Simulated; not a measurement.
## The substitutional impurity Cr_Ga in GaN (F-43m) at charge +1

Wanted: the geometry of Cr_Ga at charge +1 in GaN (F-43m), and the states that it brings. We take a cell of 54 host atoms with 1 Ga taken out and 1 Cr put in.

Method: plane-wave PAW DFT, r2SCAN; relaxation and single points of a defect supercell at fixed charge in a uniform background.

### Step 1. The structure

The cell holds 54 atoms: 26 Ga, 27 N and 1 Cr. Its edges and angles: a = 9.542 Å, b = 9.542 Å, c = 9.542 Å, α = 60.0°, β = 60.0°, γ = 60.0°. It derives from GaN (space group F-43m). Nearest the centre at fractional (0.333, 0.667, 0.667): Cr35 at 0.00 Å, N30 at 1.95 Å, N18 at 1.95 Å, N34 at 1.95 Å, N36 at 1.95 Å, Ga33 at 3.18 Å, Ga17 at 3.18 Å, Ga29 at 3.18 Å. The cell carries charge +1.

Coordinates:

```xyz
54
Lattice="0.0000 6.7473 6.7473 6.7473 0.0000 6.7473 6.7473 6.7473 0.0000" Properties=species:S:1:pos:R:3 pbc="T T T"
Ga    0.0000    0.0000    0.0000
N     1.1245    1.1245    1.1245
Ga    2.2491    2.2491    0.0000
N     3.3736    3.3736    1.1245
Ga    4.4982    4.4982    0.0000
N     5.6227    5.6227    1.1245
Ga    2.2491    0.0000    2.2491
N     3.3736    1.1245    3.3736
Ga    4.4982    2.2491    2.2491
N     5.6227    3.3736    3.3736
Ga    6.7473    4.4982    2.2491
N     7.8718    5.6227    3.3736
Ga    4.4982    0.0000    4.4982
N     5.6227    1.1245    5.6227
Ga    6.7473    2.2491    4.4982
N     7.8718    3.3736    5.6227
Ga    8.9964    4.4982    4.4982
N    10.1209    5.6227    5.6227
Ga    0.0000    2.2491    2.2491
N     1.1245    3.3736    3.3736
Ga    2.2491    4.4982    2.2491
N     3.3736    5.6227    3.3736
Ga    4.4982    6.7473    2.2491
N     5.6227    7.8718    3.3736
Ga    2.2491    2.2491    4.4982
N     3.3736    3.3736    5.6227
Ga    4.4982    4.4982    4.4982
N     5.6227    5.6227    5.6227
Ga    6.7473    6.7473    4.4982
N     7.8718    7.8718    5.6227
Ga    4.4982    2.2491    6.7473
N     5.6227    3.3736    7.8718
Ga    6.7473    4.4982    6.7473
N     7.8718    5.6227    7.8718
Cr    8.9964    6.7473    6.7473
N    10.1209    7.8718    7.8718
Ga    0.0000    4.4982    4.4982
N     1.1245    5.6227    5.6227
Ga    2.2491    6.7473    4.4982
N     3.3736    7.8718    5.6227
Ga    4.4982    8.9964    4.4982
N     5.6227   10.1209    5.6227
Ga    2.2491    4.4982    6.7473
N     3.3736    5.6227    7.8718
Ga    4.4982    6.7473    6.7473
N     5.6227    7.8718    7.8718
Ga    6.7473    8.9964    6.7473
N     7.8718   10.1209    7.8718
Ga    4.4982    4.4982    8.9964
N     5.6227    5.6227   10.1209
Ga    6.7473    6.7473    8.9964
N     7.8718    7.8718   10.1209
Ga    8.9964    8.9964    8.9964
N    10.1209   10.1209   10.1209
```

Known beforehand: the electronic dielectric constant, 6.00, and the static one, 10.56, computed on the host (DFPT, PBEsol, on the r2SCAN cell), and a cell off the functional's own equilibrium shifts the ionic part.

The cell's shortest repeat is 9.5 Å.

### Step 2. Geometry, r2SCAN

Random displacements of about 0.05 Å break the site symmetry at the start, so that the relaxation can reach a distorted minimum if there is one. Forces are taken on a 2×2×2 shifted mesh. The cell holds 1 electron fewer than the neutral one, with a uniform background that keeps it neutral on the whole.

A first try with fixed occupations did not converge (179 cycles in all, 12 min). This run has a Fermi–Dirac width of 0.01 eV.

Contents of qp1.relax_smeared/input.yaml:

```yaml
crystal:
  lattice:
    - [0.0, 6.74729083, 6.74729083]
    - [6.74729083, 0.0, 6.74729083]
    - [6.74729083, 6.74729083, 0.0]
  atoms:
    - { symbol: Ga, position: [0.0, 0.0, 0.0] }
    - { symbol: "N", position: [0.08333333, 0.08333333, 0.08333333] }
    - { symbol: Ga, position: [0.0, 0.0, 0.33333333] }
    - { symbol: "N", position: [0.08333333, 0.08333333, 0.41666667] }
    - { symbol: Ga, position: [0.0, 0.0, 0.66666667] }
    - { symbol: "N", position: [0.08333333, 0.08333333, 0.75] }
    - { symbol: Ga, position: [0.0, 0.33333333, 0.0] }
    - { symbol: "N", position: [0.08333333, 0.41666667, 0.08333333] }
    - { symbol: Ga, position: [0.0, 0.33333333, 0.33333333] }
    - { symbol: "N", position: [0.08333333, 0.41666667, 0.41666667] }
    - { symbol: Ga, position: [0.0, 0.33333333, 0.66666667] }
    - { symbol: "N", position: [0.08333333, 0.41666667, 0.75] }
    - { symbol: Ga, position: [0.0, 0.66666667, 0.0] }
    - { symbol: "N", position: [0.08333333, 0.75, 0.08333333] }
    - { symbol: Ga, position: [0.0, 0.66666667, 0.33333333] }
    - { symbol: "N", position: [0.08333333, 0.75, 0.41666667] }
    - { symbol: Ga, position: [0.0, 0.66666667, 0.66666667] }
    - { symbol: "N", position: [0.08333333, 0.75, 0.75] }
    - { symbol: Ga, position: [0.33333333, 0.0, 0.0] }
    - { symbol: "N", position: [0.41666667, 0.08333333, 0.08333333] }
    - { symbol: Ga, position: [0.33333333, 0.0, 0.33333333] }
    - { symbol: "N", position: [0.41666667, 0.08333333, 0.41666667] }
    - { symbol: Ga, position: [0.33333333, 0.0, 0.66666667] }
    - { symbol: "N", position: [0.41666667, 0.08333333, 0.75] }
    - { symbol: Ga, position: [0.33333333, 0.33333333, 0.0] }
    - { symbol: "N", position: [0.41666667, 0.41666667, 0.08333333] }
    - { symbol: Ga, position: [0.33333333, 0.33333333, 0.33333333] }
    - { symbol: "N", position: [0.41666667, 0.41666667, 0.41666667] }
    - { symbol: Ga, position: [0.33333333, 0.33333333, 0.66666667] }
    - { symbol: "N", position: [0.41666667, 0.41666667, 0.75] }
    - { symbol: Ga, position: [0.33333333, 0.66666667, 0.0] }
    - { symbol: "N", position: [0.41666667, 0.75, 0.08333333] }
    - { symbol: Ga, position: [0.33333333, 0.66666667, 0.33333333] }
    - { symbol: "N", position: [0.41666667, 0.75, 0.41666667] }
    - { symbol: Cr, position: [0.33333333, 0.66666667, 0.66666667] }
    - { symbol: "N", position: [0.41666667, 0.75, 0.75] }
    - { symbol: Ga, position: [0.66666667, 0.0, 0.0] }
    - { symbol: "N", position: [0.75, 0.08333333, 0.08333333] }
    - { symbol: Ga, position: [0.66666667, 0.0, 0.33333333] }
    - { symbol: "N", position: [0.75, 0.08333333, 0.41666667] }
    - { symbol: Ga, position: [0.66666667, 0.0, 0.66666667] }
    - { symbol: "N", position: [0.75, 0.08333333, 0.75] }
    - { symbol: Ga, position: [0.66666667, 0.33333333, 0.0] }
    - { symbol: "N", position: [0.75, 0.41666667, 0.08333333] }
    - { symbol: Ga, position: [0.66666667, 0.33333333, 0.33333333] }
    - { symbol: "N", position: [0.75, 0.41666667, 0.41666667] }
    - { symbol: Ga, position: [0.66666667, 0.33333333, 0.66666667] }
    - { symbol: "N", position: [0.75, 0.41666667, 0.75] }
    - { symbol: Ga, position: [0.66666667, 0.66666667, 0.0] }
    - { symbol: "N", position: [0.75, 0.75, 0.08333333] }
    - { symbol: Ga, position: [0.66666667, 0.66666667, 0.33333333] }
    - { symbol: "N", position: [0.75, 0.75, 0.41666667] }
    - { symbol: Ga, position: [0.66666667, 0.66666667, 0.66666667] }
    - { symbol: "N", position: [0.75, 0.75, 0.75] }
  host:
    repeats: [3, 3, 3]
    atoms:
      - { symbol: Ga, position: [0.0, 0.0, 0.0] }
      - { symbol: "N", position: [0.25, 0.25, 0.25] }
total_charge: 1
basis:
  ecutwfc: 500
  xc_grid: 2
hamiltonian:
  xc: r2scan
  pseudopotentials: { kind: paw, paw: { folder: soft_1 } }
kpoints:
  mp_grid: { grid: [2, 2, 2], shift: [0.5, 0.5, 0.5] }
scf:
  occupations: { method: fermi_dirac, width: 0.01 }
  max_iter: 100
output:
  forces: true
  charged_corrections:
    epsilon: 6.0
    static_epsilon: 10.56
    defect_position: [0.333333, 0.666667, 0.666667]
relax:
  f_tol: 0.02
  max_steps: 80
  random_displacement: { amplitude: 0.05, seed: 3149 }
checkpoint:
  write: "../qp1.relax_smeared.run"
  compress: false
  write_wavefunctions: true
  write_every: 100000
```

Launch:

```sh
dft run input.yaml --threads 4 --pin off --max-ram 15073MiB --backend cpu --events-out ev --progress --plain --runs-dir out
```

Numbers of over 12 decimals in the logs are rounded to 6 here.

Output:

```text
[... repeated set-up lines and file paths are left out, and long positions are rounded to six places ...]
Engine: dft, aarch64-unknown-linux-gnu
Pseudopotentials: kind: paw
Pseudopotential: Ga, paw, valence charge 13, recommended cutoff 500 eV (meta_gga), soft_1/Ga.paw
Pseudopotential: N, paw, valence charge 5, recommended cutoff 500 eV (meta_gga), soft_1/N.paw
Pseudopotential: Cr, paw, valence charge 14, recommended cutoff 500 eV (meta_gga), soft_1/Cr.paw
Functional definition: r2SCAN
  parameter k0 = 0.174
  parameter k1 = 0.065
  parameter a1 = 4.9479
  exchange = r2scan_x(k0 = k0, k1 = k1, a1 = a1)
  correlation = r2scan_c
Crystal: 54 atoms, lattice volume = 614.353 Å³
Basis set: ecut = 500 eV, 15593 PW (Γ), exchange–correlation on 144×144×144 points (8 copies of the dense FFT grid, shifted against one another)
Bands: 297, of which v1, the nominal top of the filled ones, is band 243 counted from 1 (242 counted from 0)
Symmetry: 1 space group operations
k-points: 4 of 8 (time reversal used)
Non-local potential: Ga, projectors of the file, l = 0: 2, l = 1: 2, l = 2: 3, l = 3: 1
Non-local potential: N, projectors of the file, l = 0: 2, l = 1: 2, l = 2: 1
Non-local potential: Cr, projectors of the file, l = 0: 3, l = 1: 2, l = 2: 3, l = 3: 1
PAW form: soft (Blöchl's): semilocal exchange-correlation on the pseudo side does not see the compensation charge
PAW frozen core: Ga, regenerated for the run's functional (the file was generated under x = pbe(κ = 0.804, μ = 0.219515), c = pbe(β = 0.066725))
PAW frozen core: N, regenerated for the run's functional (the file was generated under x = pbe(κ = 0.804, μ = 0.219515), c = pbe(β = 0.066725))
PAW frozen core: Cr, regenerated for the run's functional (the file was generated under x = pbe(κ = 0.804, μ = 0.219515), c = pbe(β = 0.066725))
PAW one-centre angular grid: Ga, 590 points (default); XC on 160 Gauss nodes
PAW one-centre angular grid: N, 302 points (default); XC on 160 Gauss nodes
PAW one-centre angular grid: Cr, 590 points (default); XC on 160 Gauss nodes
Initial density: superposition of atomic densities (chi_scale 0.1, normalization cell, long waves kept (reshape's long-wave potential 0.09 eV rms))
Initial wavefunctions: pseudopotential atomic-orbital guess
Functional: x = r2scan, c = r2scan; τ floored in thin density (d = 2e-4 eV/Å³)
SCF iter   1: F=—  HF=-112377.655196 eV  |F-HF|=—  |Δ(HF+E_count)|=         —  Δρ=1.30e-1  dr2=9.21e1  dr2_τ=8.38e0  ethr=3.10e-3  ⟨swp⟩=6.0  Hψ=3952  notcnv=0  defer=1
preconditioner: auto → Kerker (q_TF=auto, 2.624 Å⁻¹)  [metal: Δε(μ)=0.015 eV  Ē_g=17.512 eV  σ=0.010 eV  W_gap=0.32  n_scr=168 (ndim 8)  ℏωp=32.8 eV  f_vac=0.000  D(μ)=47.23/eV (n_scr^D=536)]
SCF iter   2: F=—  HF=-112364.372749 eV  |F-HF|=—  |Δ(HF+E_count)|=    1.33e1  Δρ=1.03e-1  dr2=7.33e1  dr2_τ=2.82e0  ethr=3.10e-3  ⟨swp⟩=3.0  Hψ=2388  notcnv=0  defer=192
SCF iter   3: F=—  HF=-112371.416666 eV  |F-HF|=—  |Δ(HF+E_count)|=    7.04e0  Δρ=1.09e-1  dr2=1.10e2  dr2_τ=2.37e0  ethr=3.10e-3  ⟨swp⟩=4.8  Hψ=2910  notcnv=0  defer=189
SCF iter   4: F=—  HF=-112362.023731 eV  |F-HF|=—  |Δ(HF+E_count)|=    9.39e0  Δρ=3.12e-2  dr2=6.51e0  dr2_τ=1.79e-1  ethr=3.10e-3  ⟨swp⟩=3.0  Hψ=2374  notcnv=0  defer=194
SCF iter   5: F=—  HF=-112361.961848 eV  |F-HF|=—  |Δ(HF+E_count)|=   6.19e-2  Δρ=2.91e-2  dr2=5.01e0  dr2_τ=2.29e-1  ethr=1.34e-3  ⟨swp⟩=3.0  Hψ=2380  notcnv=0  defer=190
SCF iter   6: F=—  HF=-112361.689189 eV  |F-HF|=—  |Δ(HF+E_count)|=   2.73e-1  Δρ=1.79e-2  dr2=1.80e0  dr2_τ=5.05e-2  ethr=1.03e-3  ⟨swp⟩=2.0  Hψ=1392  notcnv=0  defer=190
SCF iter   7: F=—  HF=-112361.559417 eV  |F-HF|=—  |Δ(HF+E_count)|=   1.30e-1  Δρ=9.57e-3  dr2=3.13e-1  dr2_τ=1.87e-2  ethr=3.70e-4  ⟨swp⟩=2.8  Hψ=2084  notcnv=0  defer=190
SCF iter   8: F=—  HF=-112361.547310 eV  |F-HF|=—  |Δ(HF+E_count)|=   1.21e-2  Δρ=3.79e-3  dr2=3.71e-2  dr2_τ=3.03e-3  ethr=6.43e-5  ⟨swp⟩=3.0  Hψ=2281  notcnv=0  defer=190
SCF iter   9: F=—  HF=-112361.548905 eV  |F-HF|=—  |Δ(HF+E_count)|=   1.59e-3  Δρ=3.71e-3  dr2=2.90e-2  dr2_τ=2.68e-3  ethr=7.63e-6  ⟨swp⟩=2.8  Hψ=2091  notcnv=0  defer=190
SCF iter  10: F=—  HF=-112361.548174 eV  |F-HF|=—  |Δ(HF+E_count)|=   7.30e-4  Δρ=3.21e-3  dr2=2.05e-2  dr2_τ=1.62e-3  ethr=5.96e-6  ⟨swp⟩=2.0  Hψ=1018  notcnv=0  defer=190
SCF iter  11: F=—  HF=-112361.547304 eV  |F-HF|=—  |Δ(HF+E_count)|=   8.71e-4  Δρ=1.15e-3  dr2=2.70e-3  dr2_τ=3.07e-4  ethr=4.22e-6  ⟨swp⟩=2.0  Hψ=1010  notcnv=0  defer=190
SCF iter  12: F=—  HF=-112361.547263 eV  |F-HF|=—  |Δ(HF+E_count)|=   4.03e-5  Δρ=1.61e-4  dr2=1.12e-4  dr2_τ=2.78e-5  ethr=5.55e-7  ⟨swp⟩=2.0  Hψ=1986  notcnv=0  defer=190
SCF iter  13: F=—  HF=-112361.547342 eV  |F-HF|=—  |Δ(HF+E_count)|=   7.83e-5  Δρ=6.24e-4  dr2=7.62e-4  dr2_τ=5.60e-5  ethr=2.30e-8  ⟨swp⟩=2.0  Hψ=1972  notcnv=0  defer=190
SCF iter  14: F=—  HF=-112361.547312 eV  |F-HF|=—  |Δ(HF+E_count)|=   2.93e-5  Δρ=2.87e-4  dr2=1.61e-4  dr2_τ=9.28e-6  ethr=2.30e-8  ⟨swp⟩=2.0  Hψ=1971  notcnv=0  defer=190
SCF iter  15: F=—  HF=-112361.547308 eV  |F-HF|=—  |Δ(HF+E_count)|=   4.79e-6  Δρ=1.12e-4  dr2=2.40e-5  dr2_τ=3.12e-6  ethr=2.30e-8  ⟨swp⟩=2.0  Hψ=1723  notcnv=0  defer=190
SCF iter  16: F=—  HF=-112361.547308 eV  |F-HF|=—  |Δ(HF+E_count)|=   6.37e-7  Δρ=1.18e-4  dr2=2.65e-5  dr2_τ=1.62e-6  ethr=2.06e-9  ⟨swp⟩=3.0  Hψ=3149  notcnv=0
SCF iter  17: F=-112361.547307 eV  HF=-112361.547307 eV  |F-HF|=1.87e-7  |Δ(HF+E_count)|=   1.50e-6  Δρ=8.69e-6  dr2=2.56e-7  dr2_τ=6.52e-8  ethr=2.06e-9  ⟨swp⟩=2.0  Hψ=3175  notcnv=0
SCF 1 converged in 17 iterations: F = -112361.547307 eV  dr2 = 2.56e-7
  greatest PAW one-centre occupation: 1.000 electrons in one spin orbital (limit 2), on the Cr atom at site 34 (counted from 0), in its partial waves of l = 0
relax step   1: F+E_penalty+E_count = -112361.54730655 eV  Δ(F+E_penalty+E_count) = +0.000e0 eV  max|allowed force component| = 1.904e0 eV/Å  Δτ_max = 0.0000 Å  (17 SCF iters, dr2 threshold 1.00e-5 eV, accepted)
[... the SCF cycles and remarks between the steps are left out from here to the last step ...]
relax step   2: F+E_penalty+E_count = -112362.77672517 eV  Δ(F+E_penalty+E_count) = -1.229e0 eV  max|allowed force component| = 1.056e0 eV/Å  Δτ_max = 0.0641 Å  (13 SCF iters, dr2 threshold 1.00e-4 eV, accepted)
relax step   3: F+E_penalty+E_count = -112363.28573271 eV  Δ(F+E_penalty+E_count) = -5.090e-1 eV  max|allowed force component| = 6.261e-2 eV/Å  Δτ_max = 0.0710 Å  (12 SCF iters, dr2 threshold 6.98e-5 eV, accepted)
SCF iter   1: F=—  HF=-112363.286126 eV  |F-HF|=—  |Δ(HF+E_count)|=         —  Δρ=3.60e-4  dr2=4.47e-4  dr2_τ=1.26e-3  ethr=1.62e-6  ⟨swp⟩=5.8  Hψ=3279  notcnv=0  defer=190
SCF iter   2: F=—  HF=-112363.286463 eV  |F-HF|=—  |Δ(HF+E_count)|=   3.37e-4  Δρ=3.80e-4  dr2=4.11e-4  dr2_τ=2.69e-5  ethr=9.19e-8  ⟨swp⟩=2.0  Hψ=2357  notcnv=0  defer=190
SCF iter   3: F=—  HF=-112363.286461 eV  |F-HF|=—  |Δ(HF+E_count)|=   2.47e-6  Δρ=4.49e-4  dr2=4.35e-4  dr2_τ=3.65e-5  ethr=8.46e-8  ⟨swp⟩=2.0  Hψ=1987  notcnv=0  defer=190
SCF iter   4: F=—  HF=-112363.286435 eV  |F-HF|=—  |Δ(HF+E_count)|=   2.56e-5  Δρ=1.12e-4  dr2=8.77e-5  dr2_τ=5.40e-6  ethr=8.46e-8  ⟨swp⟩=2.0  Hψ=1723  notcnv=0  defer=190
SCF iter   5: F=—  HF=-112363.286402 eV  |F-HF|=—  |Δ(HF+E_count)|=   3.33e-5  Δρ=4.96e-5  dr2=7.52e-6  dr2_τ=4.29e-7  ethr=1.81e-8  ⟨swp⟩=2.0  Hψ=1971  notcnv=0  defer=190
SCF iter   6: F=—  HF=-112363.286403 eV  |F-HF|=—  |Δ(HF+E_count)|=   1.44e-6  Δρ=5.62e-5  dr2=6.75e-6  dr2_τ=5.57e-7  ethr=1.55e-9  ⟨swp⟩=2.0  Hψ=1971  notcnv=0  defer=190
SCF iter   7: F=—  HF=-112363.286403 eV  |F-HF|=—  |Δ(HF+E_count)|=   4.25e-8  Δρ=5.11e-5  dr2=5.24e-6  dr2_τ=4.41e-7  ethr=1.39e-9  ⟨swp⟩=1.0  Hψ=998  notcnv=0  defer=190
SCF iter   8: F=—  HF=-112363.286403 eV  |F-HF|=—  |Δ(HF+E_count)|=   3.33e-7  Δρ=1.09e-5  dr2=3.40e-7  dr2_τ=1.80e-8  ethr=1.08e-9  ⟨swp⟩=1.0  Hψ=998  notcnv=0  defer=190
SCF iter   9: F=-112363.286403 eV  HF=-112363.286403 eV  |F-HF|=2.19e-8  |Δ(HF+E_count)|=   2.70e-8  Δρ=5.36e-6  dr2=6.00e-8  dr2_τ=4.56e-9  ethr=2.06e-11  ⟨swp⟩=3.0  Hψ=3367  notcnv=0
SCF 4 converged in 9 iterations: F = -112363.286403 eV  dr2 = 6.00e-8
relax step   4: F+E_penalty+E_count = -112363.28640264 eV  Δ(F+E_penalty+E_count) = -6.699e-4 eV  max|allowed force component| = 1.861e-2 eV/Å  Δτ_max = 0.0036 Å  (9 SCF iters, accepted)
NSCF: frozen V_eff on 4 k-points
the band table was solved once a step of the walk had ended and its energy, with any forces and stress, was formed, with the checks that follow a solve (4295 applications of the Hamiltonian). They found nothing against the state; [...]
iter 1 solved again at ethr=1.25e-11 eV; its pass at ethr=3.10e-3 eV (dr2=6.07e-8 eV) is discarded
SCF iter   1: F=—  HF=-112363.286403 eV  |F-HF|=—  |Δ(HF+E_count)|=         —  Δρ=5.36e-6  dr2=6.00e-8  dr2_τ=4.56e-9  ethr=1.25e-11  ⟨swp⟩=1.0  Hψ=3304  notcnv=0
SCF iter   2: F=—  HF=-112363.286403 eV  |F-HF|=—  |Δ(HF+E_count)|=   3.11e-8  Δρ=1.40e-5  dr2=3.84e-7  dr2_τ=3.80e-8  ethr=1.23e-11  ⟨swp⟩=3.5  Hψ=3152  notcnv=0  recentre
SCF iter   3: F=-112363.286403 eV  HF=-112363.286403 eV  |F-HF|=4.03e-9  |Δ(HF+E_count)|=   2.60e-8  Δρ=1.13e-6  dr2=4.71e-9  dr2_τ=2.12e-10  ethr=1.23e-11  ⟨swp⟩=1.0  Hψ=3175  notcnv=0
SCF 5 converged in 3 iterations: F = -112363.286403 eV  dr2 = 4.71e-9
NSCF: frozen V_eff on 4 k-points
the band table was solved once a step of the walk had ended and its energy, with any forces and stress, was formed, with the checks that follow a solve (3547 applications of the Hamiltonian). They found nothing against the state; [...]
SCF converged after 3 iterations
Free energy (F): -112363.286403 eV
Harris-Foulkes:  -112363.286403 eV  (|F-HF|=4.03e-9)
Internal energy: -112363.276807 eV  (E = F + TS)
E sigma→0 (E₀):  -112363.281605 eV
Entropy (-TS):   -0.009596 eV (-0.178 meV/atom)
Fermi energy:    11.047914 eV
--- Per-component energies (eV) ---
  E_band       = -657.133830
  E_kinetic    = 6663.051188
  E_local      = -38427.120921  (includes V_loc(G=0)·N_el)
  E_nonlocal   = -1302.719917
  E_hartree    = 24059.107478
  E_xc         = -3169.919888
  E_vxc        = -3869.264821  (∫ρ·V_xc dr)
  E_paw        = -57031.491662  (= ΣΔE_a)
  E_vpaw       = -12052.695895  (= ΣTr[D̂ρ^β])
  E_aug_tail   = 0.000756  (compensation charges beyond the density's cutoff)
  E_vtau       = 213.400350  (kinetic-family band-sum trace: ∫τ·v_τ [+ j·A + Jᵃ·Aᵃ] dr)
  E_ewald      = -43136.133566
  E_core_change = -18.050275  (= ΣΔE_core)
  E_smearing   = -0.009596  (= −TS)
  E_closure    = 0.000000  (closes the sum)
  E_deformation_potential = 18.130145  (in the stress; not in F)
  Σ components = -112363.286403   (vs F -112363.286403, Δ=0.00e0)
--- Forces (eV/Å), atoms counted from 1 ---
  atom   1  Ga     0.00002084    -0.00101257    -0.00013476
  atom   2  N     -0.00297580     0.00037150     0.00191422
  [... 14 atoms left out ...]
  atom  17  Ga     0.00927464     0.00621277     0.00463277
  atom  18  N      0.00612197    -0.00737499    -0.00903719
  [... 6 atoms left out ...]
  atom  25  Ga    -0.00469439     0.00055822    -0.00013337
  [... 3 atoms left out ...]
  atom  29  Ga     0.00301432     0.00838959     0.00173366
  atom  30  N     -0.00057988    -0.00206940    -0.00271354
  [... 2 atoms left out ...]
  atom  33  Ga     0.00453847     0.00243608     0.00858338
  atom  34  N     -0.00334030     0.00119027    -0.00213250
  atom  35  Cr     0.00423145     0.01607445     0.01866854
  atom  36  N     -0.00642485    -0.01250566    -0.01066820
  [... 10 atoms left out ...]
  atom  47  Ga    -0.00423924     0.00358752    -0.00055693
  [... 7 atoms left out ...]
  max |Σ_I F_I| component: 7.38e-3 eV/Å
--- Charged-cell corrections in eV (Makov–Payne, q = +1.000 e, ε = 10.560) ---
  F (periodic)     = -112363.286403  (uncorrected; the corrections below are reported, never added to it)
  E_corr1          = +0.231646  (monopole, q²α_M/2εL)
  F Makov-Payne    = -112363.054757  (F + E_corr1; no measured alignment; for a localised charge, not one spread in a band: unchecked)
  no potential alignment in this run, which stands beside a crystal: run the host's input off dft write-host-input, and read the two finished runs by dft place-levels (neither reads a slab, a wire or a sheet, whose cell leaves a vacuum)
--- Band table (eV) ---
  k-point 0: bands = ["-64.3500", "-34.5255", "-34.5207", "-34.5199", [... 289 left out ...] "18.6239", "18.6560", "18.8673", "18.8675"]
  k-point 1: bands = ["-64.3500", "-34.5255", "-34.5207", "-34.5199", [... 289 left out ...] "18.3763", "18.4716", "18.5973", "18.6436"]
  [... further k-points left out ...]
--- Relaxed structure (4 steps of the walk, 4 accepted, 0 SCFs on fresh bases) ---
  F+E_penalty+E_count = -112363.28640264 eV   max|allowed force component| = 1.861e-2 eV/Å
  atoms:
    - { symbol: Ga, position: [-0.001549, 0.000862, 0.001370] }
    - { symbol: N, position: [0.082197, 0.083737, 0.084264] }
    [... 14 atoms left out ...]
    - { symbol: Ga, position: [-0.000787, 0.665528, 0.666029] }
    - { symbol: N, position: [0.092758, 0.746701, 0.747217] }
    [... 6 atoms left out ...]
    - { symbol: Ga, position: [0.330787, 0.333966, 0.003494] }
    [... 3 atoms left out ...]
    - { symbol: Ga, position: [0.330759, 0.334009, 0.666060] }
    - { symbol: N, position: [0.411916, 0.427498, 0.747264] }
    [... 2 atoms left out ...]
    - { symbol: Ga, position: [0.330761, 0.665528, 0.334530] }
    - { symbol: N, position: [0.411906, 0.746725, 0.428040] }
    - { symbol: Cr, position: [0.332273, 0.667148, 0.667703] }
    - { symbol: N, position: [0.412109, 0.746864, 0.747416] }
    [... 10 atoms left out ...]
    - { symbol: Ga, position: [0.668092, 0.333993, 0.666135] }
    [... 7 atoms left out ...]
```

Run time: 6.7 min. Hardware: 4 threads of Arm Neoverse V1, shared host; peak memory 5.2 GiB.

(Part 1 of 2 ends here.)

[Logs are printed without paths, hosts, clocks, repeated set-up lines and the standing remarks that a program may print on its own settings, such as how far it seeks lower states.]

[Hosts, paths, dates, database ids (printed as entryN), source tags and the programs' standing remarks are cut or masked in the printed files.]

[A defect's name tells the site on which it was built; relaxed atoms can leave that site.]

[For some hosts the program warned that the k-mesh of the response run may be too coarse for force constants and the static dielectric constant; such warnings are not shown here.]
